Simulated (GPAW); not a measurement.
Two runs on ZnS2 (Pa-3).

```
Zn S
1.0
     5.94543    0.00000    0.00000
     0.00000    5.94543    0.00000
     0.00000    0.00000    5.94543
Zn S
4 8
Direct
  0.50000 0.50000 0.00000
  0.50000 0.00000 0.50000
  0.00000 0.50000 0.50000
  0.00000 0.00000 0.00000
  0.10025 0.89975 0.39975
  0.89975 0.39975 0.10025
  0.39975 0.10025 0.89975
  0.60025 0.60025 0.60025
  0.89975 0.10025 0.60025
  0.10025 0.60025 0.89975
  0.60025 0.89975 0.10025
  0.39975 0.39975 0.39975
```

The cell and positions are those that the Materials Project relaxed with its own functionals (PBE, PBE+U or r2SCAN), kept fixed.

The first (GPAW, G0W0 on LDA, PAW, 2×2×2 mesh, 250 bands, screening to 65 eV, Godby-Needs plasmon pole) moved the gap on the mesh from 1.64 eV to 2.76 eV.

Q: What gap does the second give (GPAW, G0W0 on LDA, PAW, 2×2×2 mesh, 250 bands, screening to 65 eV, multipole)?

2.75 eV, that is −0.02 eV from the first. These two treatments agree here; that need not hold for other pole counts or grids.

These stock PAW sets were not made for GW.

In the G0W0 run levels were corrected at 1 k point alone, so a gap called «on the mesh» is the least over those, and an edge elsewhere would be missed.

Wall times in the study that this comes from, which may hold more runs than are used here (GPAW, LDA, ZnS2, 12 atoms, k-mesh 2×2×2, cutoff 600 eV), all on 4 MPI ranks of Arm Neoverse V1, shared host:

| run | bands | screening cutoff | frequencies | wall time |
| --- | --- | --- | --- | --- |
| states at fixed density | 260 | – | – | 2.7 min |
| G0W0 | 250 | 65 eV | plasmon pole | 68 s |
| G0W0 | 250 | 65 eV | – | 88 s |

Each time is that of one step. Some steps read the files of earlier runs, which need not all be listed here.

[Paths, hosts, dates, memory and timing lines, banners, echoed tables and standing remarks are left out of the program output.]

[Logs are printed without paths, hosts, clocks, repeated set-up lines and the standing remarks that a program may print on its own settings, such as how far it seeks lower states.]

[Runs of the session that timed out or met a known fault of the program may be left out.]

[Hosts, paths, dates, database ids (printed as entryN), source tags and the programs' standing remarks are cut or masked in the printed files.]
